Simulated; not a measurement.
# GaN (F-43m): G0W0 against the exchange fraction of its start

Aim: G0W0 for GaN (F-43m) as the exact-exchange fraction of the start is raised.

Method: G0W0 on a series of starts, plane waves, PAW.

**Experimental background.**

- Gap 3.23 eV: absorption onset (direct gap at Gamma) of unexcited film, from imaginary part of dielectric function; spectroscopic ellipsometry (steady-state reference of time-resolved measurement); 300 K; film on 3C-SiC/Si(001) (“Femtosecond pump-probe absorption edge spectroscopy of cubic GaN”, 2022, arxiv:2206.02223).

## (1) Set-up

Symmetry: F-43m, No. 216, cubic system. The conventional cell has a = 4.507 Å, b = 4.507 Å, c = 4.507 Å, α = 90.00°, β = 90.00°, γ = 90.00°. Nearest to Ga lie 4 N at 1.95 Å. Nearest to N lie 4 Ga at 1.95 Å. Farther neighbours and most contacts between anions are not listed.

The cell and positions are those that the Materials Project relaxed with its own functionals (PBE, PBE+U or r2SCAN), kept fixed. This is not the form that GaN usually takes at ambient conditions.

## (2) Start PBE

G0W0 replaces the xc potential by the self-energy, built once from these orbitals. Only a window of levels is corrected, while the sums run over the empty bands that the input names. This step takes PAW set soft_1 files.

This step: G0W0 on PBE, plane waves, PAW; PAW set soft_1.

input.yaml

```yaml
crystal:
  lattice:
    - [0.0, 2.2535006075, 2.2535006075]
    - [2.2535006075, 0.0, 2.2535006075]
    - [2.2535006075, 2.2535006075, 0.0]
  atoms:
    - { symbol: Ga, position: [0.0, 0.0, 0.0] }
    - { symbol: "N", position: [0.75, 0.75, 0.75] }
kpoints:
  mp_grid: { grid: [8, 8, 8] }
hamiltonian:
  xc: pbe
  pseudopotentials: { kind: paw, paw: { folder: soft_1 } }
scf:
  occupations: { method: fixed }
gw:
  n_empty_bands: 95
  ecut_chi: 150.0
  qp_bands: [v2, c2]
  qp_kpoints: band_edges
  screening: { model: contour_deformation }
```

Launch:

```
$ dft run input.yaml --threads 4 --pin off --max-ram 138240MiB --backend cuda --events-out ev --progress --plain --runs-dir out --devices 1 --max-vram 26GiB
```

Numbers of over 12 decimals in the logs are rounded to 6 here.

The log of the run:

```text
GPUs: using 1 of 1 available (devices: 1).
Engine: dft, x86_64-unknown-linux-gnu
Pseudopotentials: kind: paw
Pseudopotential: Ga, paw, valence charge 13, recommended cutoff 420 eV (normal), soft_1/Ga.paw
Pseudopotential: N, paw, valence charge 5, recommended cutoff 420 eV (normal), soft_1/N.paw
Functional definition: PBE
  parameter kappa = 0.804
  parameter beta = 0.066725
  exchange = pbe_x(kappa = kappa, mu = beta*pi^2/3)
  correlation = pbe_c(beta = beta)
device memory: the entry about to start is reckoned to put 0.4 GiB on a device that reports 55.9 GiB free (of which the cap on the GPU budget leaves the run 26.0 GiB)
GPU FFT provider: cuFFT
GPU libraries: cuBLAS 13.8.2, cuFFT 12.4.0, cuSOLVER 12.3.4
Crystal: 2 atoms, lattice volume = 22.888 Å³
Basis set: ecut = 420 eV, 459 PW (Γ)
Bands: 13, of which v1, the nominal top of the filled ones, is band 9 counted from 1 (8 counted from 0)
Symmetry: 24 space group operations
Space group: F-43m (ITA 216), of the structure as read, at distance tolerance 2.8e-5 Å
k-points: 29 of 512 (time reversal used)
Non-local potential: Ga, projectors of the file, l = 0: 2, l = 1: 2, l = 2: 3, l = 3: 1
Non-local potential: N, projectors of the file, l = 0: 2, l = 1: 2, l = 2: 1
PAW form: soft (Blöchl's): semilocal exchange-correlation on the pseudo side does not see the compensation charge
PAW one-centre angular grid: Ga, 590 points (default); XC on 64 Gauss nodes
PAW one-centre angular grid: N, 110 points (default); XC on 64 Gauss nodes
Initial density: superposition of atomic densities (chi_scale 0.1, normalization cell, long waves kept (reshape's long-wave potential 0.00 eV rms))
Initial wavefunctions: pseudopotential atomic-orbital guess
GPU buffer pool allocated for 13824 grid points (all kernels)
GPU transforms: local potential and band sums: pruned to the plane-wave sphere, on 24×24×24
Functional: x = pbe(κ = 0.804, μ = 0.219515), c = pbe(β = 0.066725)
SCF iter   1: F=—  HF=-4168.581794 eV  |F-HF|=—  |Δ(HF+E_count)|=         —  Δρ=1.12e-1  dr2=2.52e0  ethr=3.10e-3  ⟨swp⟩=4.0  Hψ=1730  notcnv=0  defer=41
preconditioner: auto → none  [insulator: Δε(μ)=2.563 eV  Ē_g=19.107 eV  n_scr=8 (ndim 8)  ℏωp=32.9 eV  f_vac=0.000  ε∞_Penn≈4.0]
SCF iter   2: F=—  HF=-4168.031184 eV  |F-HF|=—  |Δ(HF+E_count)|=   5.51e-1  Δρ=6.15e-2  dr2=5.33e-1  ethr=3.10e-3  ⟨swp⟩=2.2  Hψ=965  notcnv=0  defer=7
SCF iter   3: F=—  HF=-4167.907441 eV  |F-HF|=—  |Δ(HF+E_count)|=   1.24e-1  Δρ=2.05e-2  dr2=4.69e-2  ethr=2.96e-3  ⟨swp⟩=2.0  Hψ=683  notcnv=0  defer=56
SCF iter   4: F=—  HF=-4167.905378 eV  |F-HF|=—  |Δ(HF+E_count)|=   2.06e-3  Δρ=7.86e-3  dr2=6.35e-3  ethr=2.61e-4  ⟨swp⟩=2.0  Hψ=667  notcnv=0  defer=56
SCF iter   5: F=—  HF=-4167.902580 eV  |F-HF|=—  |Δ(HF+E_count)|=   2.80e-3  Δρ=7.38e-4  dr2=5.44e-5  ethr=3.53e-5  ⟨swp⟩=2.0  Hψ=678  notcnv=0  defer=56
SCF iter   6: F=—  HF=-4167.902616 eV  |F-HF|=—  |Δ(HF+E_count)|=   3.67e-5  Δρ=2.18e-4  dr2=5.39e-6  ethr=3.02e-7  ⟨swp⟩=2.0  Hψ=911  notcnv=0  defer=56
SCF iter   7: F=-4167.902617 eV  HF=-4167.902617 eV  |F-HF|=3.61e-8  |Δ(HF+E_count)|=   1.03e-6  Δρ=2.70e-5  dr2=7.09e-8  ethr=5.56e-10  ⟨swp⟩=3.8  Hψ=1617  notcnv=0
SCF 1 converged in 7 iterations: F = -4167.902617 eV  dr2 = 7.09e-8
[...]
device memory: the entry about to start is reckoned to put 0.5 GiB on a device that reports 55.9 GiB free (of which the cap on the GPU budget leaves the run 26.0 GiB)
NSCF: frozen V_eff on 29 k-points, pencils in batches of 32, up to order 52
[...]
device memory: the entry about to start is reckoned to put 2.1 GiB on a device that reports 55.9 GiB free (of which the cap on the GPU budget leaves the run 26.0 GiB)
NSCF: frozen V_eff on 29 k-points
G₀W₀ screening: q 1/29
[... further progress lines ...]
SCF converged after 7 iterations
Free energy (F): -4167.902617 eV
Harris-Foulkes:  -4167.902617 eV  (|F-HF|=3.61e-8)
Internal energy: -4167.902617 eV  (E = F + TS)
E sigma→0 (E₀):  -4167.902617 eV
Fermi energy:    9.638843 eV
--- Per-component energies (eV) ---
  E_band       = -5.808964
  E_kinetic    = 240.839204
  E_local      = -1414.425237  (includes V_loc(G=0)·N_el)
  E_nonlocal   = -54.742025
  E_hartree    = 894.719831
  E_xc         = -122.351662
  E_vxc        = -130.981905  (∫ρ·V_xc dr)
  E_paw        = -2124.508588  (= ΣΔE_a)
  E_vpaw       = -435.945041  (= ΣTr[D̂ρ^β])
  E_aug_tail   = 0.000814  (compensation charges beyond the density's cutoff)
  E_ewald      = -1587.434954
  E_smearing   = -0.000000  (= −TS)
  E_closure    = 0.000000  (closes the sum)
  Σ components = -4167.902617   (vs F -4167.902617, Δ=0.00e0)
--- Band table (eV; the first three rows and the last of 29) ---
  k-point 0: bands = [... 5 lower, -3.5294, 9.6388, 9.6388, 9.6388, 11.3572, 19.9567, 19.9567, 19.9567]
  k-point 1: bands = [... 5 lower, -3.5310, 8.1112, 9.4773, 9.4773, 12.5080, 19.2461, 20.1936, 20.1936]
  k-point 2: bands = [... 5 lower, -3.4737, 5.7842, 9.1189, 9.1189, 13.6982, 18.4235, 20.4109, 20.4109]
  k-point 28: bands = [... 5 lower, -1.5531, 3.9466, 5.9490, 6.0042, 15.8595, 18.0264, 19.9071, 20.7508]
--- G₀W₀: contour deformation, 7 samples at zero and on the imaginary axis and 4 off it, 512 q-points, 95 empty bands' worth ---
  eigenvalues of the whole cell's RPA ε∞ on this k-mesh (on a slab, of 1 + 4πα/V) = 5.9507, 5.9507, 5.9507; static W/v taken at q = 0 is 0.168047
  bands read: the sum over 104 bands ends inside a degenerate multiplet in 3 slots, whose members it reads at an even weight; the widest, k=0: bands 103 to 105 (counted from 1) at 2/3 each
  gw.qp_kpoints: band_edges: 12 of 29 stored k-points solved, in 1 pass; an edge of the gap read off the rows below is read off those points alone
    valence top: of the k-points left out ik 10 came nearest to being solved in a further pass, in band 9 (counted from 1, as in the quasiparticle table): it holds the edge there only if its correction is more favourable than any solved in that band by at least 0.569 eV; those differ by 0.264 eV
    conduction bottom: of the k-points left out ik 18 came nearest to being solved in a further pass, in band 10 (counted from 1, as in the quasiparticle table): it holds the edge there only if its correction is more favourable than any solved in that band by at least 2.063 eV; those differ by 0.589 eV
    ik  band        ε_KS         Σx   Σc(E_QP)       V_xc       Z   E_QP_lin       E_QP  E_QP is
     0     8      9.6388   -23.8388     2.9478   -20.2676  0.7691     9.0101     9.0156  root
     0     9      9.6388   -23.8388     2.9478   -20.2676  0.7691     9.0101     9.0156  root
     0    10     11.3572   -11.6138    -3.5990   -15.7131  0.8046    11.8600    11.8575  root
     0    11     19.9567    -7.8851    -5.3559   -13.9064  0.7967    20.6301    20.6222  root
     1     8      9.4773   -23.6719     2.9953   -20.0336  0.7686     8.8283     8.8343  root
     1     9      9.4773   -23.6719     2.9953   -20.0336  0.7686     8.8283     8.8343  root
     1    10     12.5080   -12.2416    -3.6065   -16.3961  0.7956    13.0593    13.0560  root
     1    11     19.2461    -8.0942    -5.3316   -14.1026  0.7945    19.9312    19.9229  root
     2     8      9.1189   -23.3098     3.0919   -19.5376  0.7673     8.4315     8.4386  root
     2     9      9.1189   -23.3098     3.0919   -19.5376  0.7673     8.4315     8.4386  root
     2    10     13.6982   -10.9491    -4.2844   -15.8821  0.7961    14.3525    14.3468  root
     2    11     18.4235    -8.7072    -5.4021   -14.8275  0.7793    19.1508    19.1417  root
     3     8      8.7966   -22.9771     3.1678   -19.1015  0.7660     8.0809     8.0889  root
     3     9      8.7966   -22.9771     3.1678   -19.1015  0.7660     8.0809     8.0889  root
[...]
23    11     16.6535    -8.6616    -4.8522   -14.0306  0.7860    17.1752    17.1702  root
    28     8      5.9490   -21.6844     3.9575   -16.7606  0.7438     4.9553     4.9828  root
    28     9      6.0042   -19.5075     3.5289   -15.0913  0.7472     5.0941     5.1169  root
    28    10     15.8595    -9.8158    -4.4729   -14.7772  0.7902    16.3520    16.3480  root
    28    11     18.0264   -11.5844    -5.8246   -18.5303  0.7595    19.1772    19.1476  root
```

The job ended after 18 s (1 × NVIDIA H100 80GB HBM3 (shared by 3 runs) with 4 threads of AMD EPYC 7R13 (Zen 3), shared host; peak memory 1.1 GiB; 33 s of CPU time).

This step gave:

```yaml
bands_summed: 104
rpa_eps_infinity_on_this_mesh_eigenvalues: 5.951, 5.951, 5.951
plane_waves_in_the_screening_matrix: 113
q_points_in_the_mesh: 512
g0w0_gap_on_the_mesh: 2.842 eV
k_of_the_valence_top: 0, 0, 0
k_of_the_conduction_bottom: 0, 0, 0
starting_gap_on_the_mesh: 1.718 eV
z_at_the_valence_top: 0.7691
z_at_the_conduction_bottom: 0.8046
least_direct_g0w0_gap_on_the_computed_points: 2.842 eV
```

The gap on the mesh goes from 1.72 eV to 2.84 eV, a correction of +1.12 eV. Between the two edge states, bare exchange in place of the xc potential would open the gap by 7.67 eV, and correlation takes back 6.55 eV.

## (3) Start PBE with 10 % screened exact exchange

The share of exact exchange in the start is moved, to follow start and result together. These starts are built on PBE, whatever the semilocal base run was.

This step: G0W0 on PBE, screened, (fraction 0.1, omega 0.2078 1/A), plane waves, PAW; PAW set soft_1.

input.yaml: that of step 2 with these lines changed.

```diff
@@ -11,3 +11,6 @@
 hamiltonian:
-  xc: pbe
+  xc:
+    exchange: pbe
+    correlation: pbe
+    exx: { coeff: 0.1, omega: 0.2078 }
   pseudopotentials: { kind: paw, paw: { folder: soft_1 } }
```

The log of the run:

```text
GPUs: using 1 of 1 available (devices: 1).
[...]
davidson cushion auto → on  (no smearing: the cushion is to keep the highest requested band from converging to the state above it; pin scf.eigensolver.cushion to override)
[...]
GPU FFT provider: cuFFT
GPU libraries: cuBLAS 13.8.2, cuFFT 12.4.0, cuSOLVER 12.3.4
Crystal: 2 atoms, lattice volume = 22.888 Å³
Basis set: ecut = 420 eV, 459 PW (Γ)
Bands: 13, of which v1, the nominal top of the filled ones, is band 9 counted from 1 (8 counted from 0)
Symmetry: 24 space group operations
[...]
k-points: 29 of 512 (time reversal used)
[...]
GPU buffer pool allocated for 13824 grid points (all kernels)
[...]
SCF iter   1: F=—  HF=-4168.564888 eV  |F-HF|=—  |Δ(HF+E_count)|=         —  Δρ=1.12e-1  dr2=2.53e0  ethr=1.00e-1  ⟨swp⟩=4.7  Hψ=1179  notcnv=0
[...]
0     8      9.3135   -23.7344     2.8455   -20.4513  0.7831     8.8740     8.8759  root
     0     9      9.3135   -23.7344     2.8455   -20.4513  0.7831     8.8740     8.8759  root
     0    10     11.5096   -11.3397    -3.6134   -15.4050  0.8174    11.9630    11.9615  root
     0    11     20.2673    -7.7823    -5.1906   -13.5093  0.8107    20.8075    20.8037  root
     1     8      9.1468   -23.5693     2.8865   -20.2288  0.7827     8.6906     8.6927  root
     1     9      9.1468   -23.5693     2.8865   -20.2288  0.7827     8.6906     8.6927  root
     1    10     12.6616   -11.8833    -3.6369   -16.0200  0.8092    13.1633    13.1614  root
     1    11     19.5543    -7.9898    -5.1708   -13.7061  0.8081    20.1036    20.0998  root
[...]
28     8      5.4887   -21.5542     3.7403   -17.0954  0.7606     4.7602     4.7703  root
    28     9      5.5877   -19.5633     3.3541   -15.5411  0.7644     4.9111     4.9196  root
    28    10     16.0452    -9.5692    -4.3704   -14.3486  0.8043    16.4561    16.4542  root
    28    11     18.4566   -11.4421    -5.6246   -17.9887  0.7757    19.3931    19.3786  root
[key lines of the parts left out:]
Free energy (F): -4168.076434 eV
Fermi energy:    9.313537 eV
```

Run time: 23 s. Hardware: 1 × NVIDIA H100 80GB HBM3 (shared by 3 runs) with 4 threads; peak memory 1.5 GiB.

This step gave:

| Quantity | Value |
| --- | --- |
| bands summed | 104 |
| RPA ε∞ on this mesh (eigenvalues) | 5.242, 5.242, 5.242 |
| plane waves in the screening matrix | 113 |
| q-points in the mesh | 512 |
| G0W0 gap on the mesh | 3.086 eV |
| k of the valence top | 0, 0, 0 |
| k of the conduction bottom | 0, 0, 0 |
| starting gap on the mesh | 2.196 eV |
| Z at the valence top | 0.7831 |
| Z at the conduction bottom | 0.8174 |
| least direct G0W0 gap on the computed points | 3.086 eV |

Against the run with 8×8×8 mesh, 95 empty bands, screening to 150 eV, PAW set soft_1 files on PBE, the gap moves by +0.24 eV, while the start moved by +0.48 eV.

## (4) Start PBE with 20 % screened exact exchange

This step: G0W0 on PBE, screened, (fraction 0.2, omega 0.2078 1/A), plane waves, PAW; PAW set soft_1.

input.yaml: that of step 3 with these lines changed.

```diff
@@ -14,3 +14,3 @@
     correlation: pbe
-    exx: { coeff: 0.1, omega: 0.2078 }
+    exx: { coeff: 0.2, omega: 0.2078 }
   pseudopotentials: { kind: paw, paw: { folder: soft_1 } }
```

The log of the run:

```text
GPUs: using 1 of 1 available (devices: 1).
[...]
GPU FFT provider: cuFFT
GPU libraries: cuBLAS 13.8.2, cuFFT 12.4.0, cuSOLVER 12.3.4
Crystal: 2 atoms, lattice volume = 22.888 Å³
Basis set: ecut = 420 eV, 459 PW (Γ)
Bands: 13, of which v1, the nominal top of the filled ones, is band 9 counted from 1 (8 counted from 0)
Symmetry: 24 space group operations
[...]
k-points: 29 of 512 (time reversal used)
[...]
1    10     12.8282   -11.5540    -3.6519   -15.6400  0.8208    13.2635    13.2623  root
     1    11     19.8635    -7.8867    -5.0221   -13.3120  0.8198    20.2683    20.2666  root
[...]
28     8      5.0245   -21.4453     3.5513   -17.4524  0.7749     4.5800     4.5829  root
    28     9      5.1676   -19.6177     3.2010   -15.9968  0.7788     4.7452     4.7477  root
    28    10     16.2288    -9.3330    -4.2749   -13.9337  0.8165    16.5556    16.5546  root
    28    11     18.8891   -11.3019    -5.4444   -17.4478  0.7897    19.5971    19.5906  root
[key lines of the parts left out:]
Free energy (F): -4168.279035 eV
Fermi energy:    8.978258 eV
```

Elapsed: 21 s, on 1 × NVIDIA H100 80GB HBM3 (shared by 3 runs) with 4 threads; peak memory 1.5 GiB; 38 s of CPU time.

Numbers from this step:

* bands summed: 104
* RPA ε∞ on this mesh (eigenvalues): 4.734, 4.734, 4.734
* plane waves in the screening matrix: 113
* G0W0 gap on the mesh: 3.320 eV
* k of the valence top: 0, 0, 0
* k of the conduction bottom: 0, 0, 0
* starting gap on the mesh: 2.698 eV
* least direct G0W0 gap on the computed points: 3.320 eV

Against the run with 8×8×8 mesh, 95 empty bands, screening to 150 eV, PAW set soft_1 files on PBE with 10 % screened exact exchange, the gap moves by +0.23 eV, while the start moved by +0.50 eV.

## (5) Start PBE with 60 % screened exact exchange

This step: G0W0 on PBE, screened, (fraction 0.6, omega 0.2078 1/A), plane waves, PAW; PAW set soft_1.

input.yaml: that of step 4 with these lines changed.

```diff
@@ -14,3 +14,3 @@
     correlation: pbe
-    exx: { coeff: 0.2, omega: 0.2078 }
+    exx: { coeff: 0.6, omega: 0.2078 }
   pseudopotentials: { kind: paw, paw: { folder: soft_1 } }
```

The log of the run:

```text
GPUs: using 1 of 1 available (devices: 1).
[...]
GPU FFT provider: cuFFT
GPU libraries: cuBLAS 13.8.2, cuFFT 12.4.0, cuSOLVER 12.3.4
Crystal: 2 atoms, lattice volume = 22.888 Å³
Basis set: ecut = 420 eV, 459 PW (Γ)
Bands: 13, of which v1, the nominal top of the filled ones, is band 9 counted from 1 (8 counted from 0)
Symmetry: 24 space group operations
[...]
k-points: 29 of 512 (time reversal used)
[...]
1    10     13.5902   -10.4486    -3.6003   -14.1102  0.8560    13.6515    13.6515  root
     1    11     21.1064    -7.4872    -4.5047   -11.7611  0.8564    20.8759    20.8755  root
[...]
28     8      3.1300   -21.1545     2.9455   -19.0492  0.8187     3.9650     3.9701  root
    28     9      3.4518   -19.8239     2.6990   -17.8758  0.8224     4.1988     4.2027  root
    28    10     16.9416    -8.4773    -3.9333   -12.3939  0.8534    16.9249    16.9249  root
    28    11     20.6311   -10.7625    -4.8346   -15.2992  0.8330    20.3338    20.3332  root
[key lines of the parts left out:]
Free energy (F): -4169.355063 eV
Fermi energy:    7.545714 eV
```

Wall time 20 s (1 × NVIDIA H100 80GB HBM3 (shared by 3 runs) with 4 threads); peak memory 1.5 GiB.

Numbers from this step:

- bands summed: 104
- RPA ε∞ on this mesh (eigenvalues): 3.535, 3.535, 3.535
- plane waves in the screening matrix: 113
- G0W0 gap on the mesh: 4.198 eV
- k of the valence top: 0, 0, 0
- k of the conduction bottom: 0, 0, 0
- starting gap on the mesh: 4.894 eV
- least direct G0W0 gap on the computed points: 4.198 eV

Against the run with 8×8×8 mesh, 95 empty bands, screening to 150 eV, PAW set soft_1 files on PBE with 20 % screened exact exchange, the gap moves by +0.88 eV, while the start moved by +2.20 eV.

(Part 1 of 2 ends here.)

[Paths, hosts, dates, memory and timing lines, banners, echoed tables and standing remarks are left out of the program output.]

[Logs are printed without paths, hosts, clocks, repeated set-up lines and the standing remarks that a program may print on its own settings, such as how far it seeks lower states.]

[Runs of the session that timed out or met a known fault of the program may be left out.]

[Cells called generated may have been cut or substituted from an entry of the Crystallography Open Database or the Materials Project.]

[Hosts, paths, dates, database ids (printed as entryN), source tags and the programs' standing remarks are cut or masked in the printed files.]
